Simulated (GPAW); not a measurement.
# Bands by layer and vacuum level of monolayer CdCl2

How far below the vacuum do the levels of monolayer CdCl2 lie, and where along the normal do they sit? Spin–orbit coupling is left out of the bands unless a step names it.

Program: GPAW 26.7.0. Level of theory: DFT, PBEsol, PAW datasets of GPAW, plane waves, scalar-relativistic. Results are calculated unless marked as measured.

### 1. The starting structure

It takes space group P-4m2 (No. 115, tetragonal). Conventional cell: a = 4.077 Å, b = 4.077 Å, c = 5.347 Å, α = 90.00°, β = 90.00°, γ = 90.00°. Cd has 4 Cl at 2.49 Å nearest. Nearest to Cl lie 2 Cd at 2.49 Å. Farther neighbours and most contacts between anions are not listed.

Coordinates:

```xyz
3
Lattice="4.0771 0.0000 0.0000 0.0000 4.0771 0.0000 0.0000 0.0000 5.3466" Properties=species:S:1:pos:R:3 pbc="T T T"
Cd    2.0385    2.0385    2.6733
Cl    2.0385    0.0000    4.1107
Cl    0.0000    2.0385    1.2358
```

### 2. The crystal that the slab is cut from

The crystal itself, as given and without relaxation, is the reference for what the surface changes.

File run.py:

```python
import json
import numpy as np
from ase import Atoms
from ase.parallel import paropen
from gpaw import GPAW, PW, FermiDirac, Mixer, MixerDif, setup_paths

setup_paths.insert(0, '.')
atoms = Atoms(['Cd', 'Cl', 'Cl'],
              cell=[[4.077076, 0.0, 0.0], [0.0, 4.077076, 0.0], [0.0, 0.0, 5.346556]],
              scaled_positions=[[0.5, 0.5, 0.5], [0.5, 0.0, 0.768851], [0.0, 0.5, 0.231149]],
              pbc=(True, True, True))
params = dict(mode=PW(420),
              xc='PBEsol',
              kpts={'size': (6, 6, 4), 'gamma': True},
              occupations=FermiDirac(0.02),
              nbands=-4,
              maxiter=200,
              txt='gs.txt')
atoms.calc = calc = GPAW(**params)
atoms.get_potential_energy()
ef = calc.get_fermi_level()
nk, ns = len(calc.get_ibz_k_points()), calc.get_number_of_spins()
out = dict(free=atoms.get_potential_energy(force_consistent=True), ef=ef, nel=calc.get_number_of_electrons(), cell=atoms.cell[:], frac=atoms.get_scaled_positions(wrap=False),
           eig=[[calc.get_eigenvalues(k, s) for k in range(nk)] for s in range(ns)], forces=atoms.get_forces(apply_constraint=False))
with paropen('out.json', 'w') as f:
    json.dump(out, f, default=lambda a: a.tolist())
```

The run is started by

```console
$ gpaw-setup -f PBEsol Cd > setup.log
$ gpaw-setup -f PBEsol Cl > setup.log
$ OMP_NUM_THREADS=1 mpirun -n 4 gpaw python run.py > run.log
```

Numbers of over 12 decimals in the logs are rounded to 6 here.

The log of the run:

```text
__  _  _
 | _ |_)|_||  |
 |__||  | ||/\| - 26.7.0

units:  Angstrom and eV
cores:  4
OpenMP: True

Versions:

Paths:

Git-hashes:

OMP_NUM_THREADS: 1

Environment variables:
  GPAW_CPUPY:          False
  GPAW_DEBUG:          False
  GPAW_MPI_BACKEND:    cgpaw
  GPAW_MPI_OPTIONS:    None
  GPAW_NO_C_EXTENSION: False
  GPAW_NO_GPU_MPI:     False
  GPAW_TRACE:          False
  GPAW_USE_GPUS:       False

Input parameters:
  mode=PW(ecut=420.0),
  kpts=MonkhorstPack(size=(6, 6, 4), gamma=True),
  maxiter=200,
  nbands=-4,
  occupations=Occupations(name='fermi-dirac', width=0.02, fixmagmom=False),
  xc=XC(name='PBEsol')

Diagonalizing LCAO Hamiltonian
Converting LCAO to pw mode
    .---------.
   /|         |
  / |         |
 *  |         |
 |  |         |
 |  | Cld     |
 |  |         |
 | Cl---------.
 | /         /
 |/         /
 *---------*

Atoms  # Å, Bohr magnetons
|   | symbol |        x |        y |        z |    initial magnetic moments |
|---|--------|----------|----------|----------|-----------------------------|
| 0 |     Cd | 2.038538 | 2.038538 | 2.673278 | ( 0.0000,  0.0000,  0.0000) |
| 1 |     Cl | 2.038538 | 0.000000 | 4.110705 | ( 0.0000,  0.0000,  0.0000) |
| 2 |     Cl | 0.000000 | 2.038538 | 1.235851 | ( 0.0000,  0.0000,  0.0000) |

Unit cell  # Å
| periodic |        x |        y |        z |  lengths |    angles |
|----------|----------|----------|----------|----------|-----------|
|      yes | 4.077076 | 0.000000 | 0.000000 | 4.077076 | 90.000000 |
|      yes | 0.000000 | 4.077076 | 0.000000 | 4.077076 | 90.000000 |
|      yes | 0.000000 | 0.000000 | 5.346556 | 5.346556 | 90.000000 |

Number of symmetries: 8
Symmetry operations  # r_c * U_cc + t_c -> r_c
|   | kind |            matrix            |
|---|------|------------------------------|
| 0 |  E   |  1, 0, 0,  0, 1, 0,  0, 0, 1 |
| 1 |  σ   |  1, 0, 0,  0,-1, 0,  0, 0, 1 |
| 2 |  C2  |  0, 1, 0,  1, 0, 0,  0, 0,-1 |
| 3 |  S4  |  0, 1, 0, -1, 0, 0,  0, 0,-1 |
| 4 |  S4  |  0,-1, 0,  1, 0, 0,  0, 0,-1 |
| 5 |  C2  |  0,-1, 0, -1, 0, 0,  0, 0,-1 |
| 6 |  σ   | -1, 0, 0,  0, 1, 0,  0, 0, 1 |
| 7 |  C2  | -1, 0, 0,  0,-1, 0,  0, 0, 1 |

BZ-sampling:
  Number of BZ points: 144
  Number of IBZ points: 30

  Monkhorst-Pack size: [6, 6, 4]
  Monkhorst-Pack shift: [0.083333, 0.083333, 0.125]

K-points  # in reciprocal-cell coordinates
|     |                                coordinates |     weight |
|-----|--------------------------------------------|------------|
|   0 | (  0.00000000,   0.00000000,   0.00000000) | 0.00694444 |
|   1 | (  0.00000000,   0.00000000,   0.25000000) | 0.01388889 |
|   2 | (  0.00000000,   0.00000000,   0.50000000) | 0.00694444 |
|   3 | (  0.16666667,   0.00000000,   0.00000000) | 0.02777778 |
|   4 | (  0.16666667,   0.00000000,   0.25000000) | 0.05555556 |
|   5 | (  0.16666667,   0.00000000,   0.50000000) | 0.02777778 |
|   6 | (  0.16666667,   0.16666667,   0.00000000) | 0.02777778 |
|   7 | (  0.16666667,   0.16666667,   0.25000000) | 0.05555556 |
|   8 | (  0.16666667,   0.16666667,   0.50000000) | 0.02777778 |
|   9 | (  0.33333333,   0.00000000,   0.00000000) | 0.02777778 |
| ... |                                            |            |
|  29 | (  0.50000000,   0.50000000,   0.50000000) | 0.00694444 |

Plane wave coefficients: 1760
Cutoff: 420.0 eV

Spin-components: 1 (collinear spins)
Bands:           17
Projectors:      16
Spin-degeneracy: 2
Datatype:        complex128

  Storage: CPU
  Wave functions: 14_304_480 bytes (3_576_120 per core)
  Projectors: 19_353_120 bytes (4_838_280 per core)

Parallelization:
  kpt:    4
  domain: 1
  band:   1

Density:
  Valence electrons: 26.0
  Components: 1
  Grid points: [20 20 27]
  Charge: 0.0  # |e|

Potential:
  Grid points: [20 20 27]

species:
  Cd:
    name:    Cadmium
    Z:       48.0
    valence: 12
    core:    36
    charge:  0.0  # [|e|]
    compensation charges:
      type: gauss
      rc: 0.38  # [Å]
      lmax: 2
    cutoffs:
      filter: 2.12  # [Å]
      core: 2.62  # [Å]
    projectors
    | kind |    occ | energy [eV] | rcut [Å] |
    |------|--------|-------------|----------|
    |   5s |  2.000 |      -5.696 |    1.191 |
    |   5p |  0.000 |      -1.145 |    1.228 |
    |   4d | 10.000 |     -11.735 |    1.164 |
    |    s |        |      21.516 |    1.191 |
    |    p |        |      26.066 |    1.228 |
    |    d |        |      15.476 |    1.164 |

    Using partial waves for Cd as LCAO basis

  Cl:
    name:    Chlorine
    Z:       17.0
    valence: 7
    core:    10
    charge:  0.0  # [|e|]
    compensation charges:
      type: gauss
      rc: 0.25  # [Å]
      lmax: 2
    cutoffs:
      filter: 1.40  # [Å]
      core: 1.49  # [Å]
    projectors
    | kind |    occ | energy [eV] | rcut [Å] |
    |------|--------|-------------|----------|
    |   3s |  2.000 |     -20.615 |    0.794 |
    |   3p |  5.000 |      -8.561 |    0.794 |
    |    s |        |       6.597 |    0.794 |
    |    p |        |      18.651 |    0.794 |
    |    d |        |       0.000 |    0.794 |

    Using partial waves for Cl as LCAO basis

Reference energy: -177174.518728  # eV

eigensolver:
  PPCG
  Converge bands: occupied
  niter=2

density mixing:
  MSR1-Mixer
  Pratt-step length: 0.05
  Maximum mixing coefficient: 0.75
  Old densities: 10
  SVD Regularization: 0.005
  Good broyden scale: 1.0
  Trust region scale: 1.0
  Backstep threshold: 4.0
  History deletion threshold: 6.0
  Fourier metric: weight=20.0, sigma=0.015

occupation numbers:
  Fermi-Dirac:
    width: 0.0200  # eV

poisson solver:
  ecut: 3360.0  # eV

xc functional:
  name: PBEsol with 2 nearest neighbor stencil

Initialization done in: 0.902 s

convergence criteria:
- Maximum [total energy] change in last 3 cyles: 0.0005 eV / valence electron
- Maximum integral of absolute [dens]ity change: 0.0001 electrons / valence electron
- Maximum integral of absolute [eigenst]ate change: 4e-08 eV^2 / valence electron
maximum number of iterations: 200

SCF iterations
|iter     |     time |      energy | eigst |  dens |
|---------|----------|-------------|-------|-------|
|iter:   1|       0s |   -8.906424 | -0.60 |       |
|iter:   2|       1s |   -8.763895 | -1.85 | -1.19 |
|iter:   3|       1s |   -8.217628 | -1.18 | -1.23 |
|iter:   4|       1s |   -8.205952 | -2.73 | -1.75 |
|iter:   5|       2s |   -8.205729c| -4.11 | -2.25 |
|iter:   6|       2s |   -8.205739c| -4.86 | -2.88 |
|iter:   7|       3s |   -8.205740c| -6.11 | -3.42 |
|iter:   8|       3s |   -8.205740c| -7.45c| -4.16c|

Converged in 8 steps
SCF loop duration: 3.105 s (0.388 s/step)
Energy contributions relative to reference atoms: (reference = -177174.518728)

Energy contributions:
  Kinetic:          19.436560
  Coulomb:         -18.223238
  Zero:              0.107070
  External:          0.000000
  Xc:               -9.526132
  Entropy:          -0.000000
  Spinorbit:         0.000000
  ----------------------------
  Free energy:      -8.205740
  Extrapolated:     -8.205740

dipole moment: (-15.276974, -15.276974, -0.000006)  # |e|*Ang

Fermi level: 1.284
Eigenvalues  # (at kpt = [0.000, 0.000, 0.000])
| band index |      eig [eV] | occ [0-2] |
|------------|---------------|-----------|
|          0 |       -13.478 |     2.000 |
|        ... |               |           |
|          5 |        -6.315 |     2.000 |
|          6 |        -6.167 |     2.000 |
|          7 |        -2.537 |     2.000 |
|          8 |        -1.412 |     2.000 |
|          9 |        -1.412 |     2.000 |
|         10 |        -0.174 |     2.000 |
|         11 |        -0.088 |     2.000 |
|         12 |        -0.088 |     2.000 |
|         13 |         2.819 |     0.000 |
|         14 |         5.834 |     0.000 |
|         15 |         8.079 |     0.000 |
|         16 |         9.368 |     0.000 |

Gap: 2.907 eV
Transition (v -> c):
  (s=0, k=0, n=12, [0.00, 0.00, 0.00]) -> (s=0, k=0, n=13, [0.00, 0.00, 0.00])
No difference between direct/indirect transitions

Forces  # eV/Ang
|        x |       y |        z |
|----------|---------|----------|
|  0.00000 | 0.00000 |  0.00000 |  # Cd   0
|  0.00000 | 0.00000 | -0.19022 |  # Cl   1
| -0.00000 | 0.00000 |  0.19022 |  # Cl   2

Force computation time: 0.043  # s
```

Run time: 5.9 s. Hardware: 4 MPI ranks of Arm Neoverse V1, shared host; 23 s of CPU time.

A gap read on the k-mesh alone can miss the band edges.

Numbers from this step:

- free energy: -8.206 eV
- Fermi energy: 1.284 eV
- gap on the k-mesh: 2.907 eV

At this level the gap is 2.91 eV on the k-mesh of the self-consistent run, which can miss the band edges.

[end of part 1 of 4]

[Logs are printed without paths, hosts, clocks, repeated set-up lines and the standing remarks that a program may print on its own settings, such as how far it seeks lower states.]

[Hosts, paths, dates, database ids (printed as entryN), source tags and the programs' standing remarks are cut or masked in the printed files.]

[Maps of the electrostatic potential energy from the unnamed code leave out the sawtooth potential of an applied field or a dipole correction, so their vacuum need not be flat; work functions include it.]
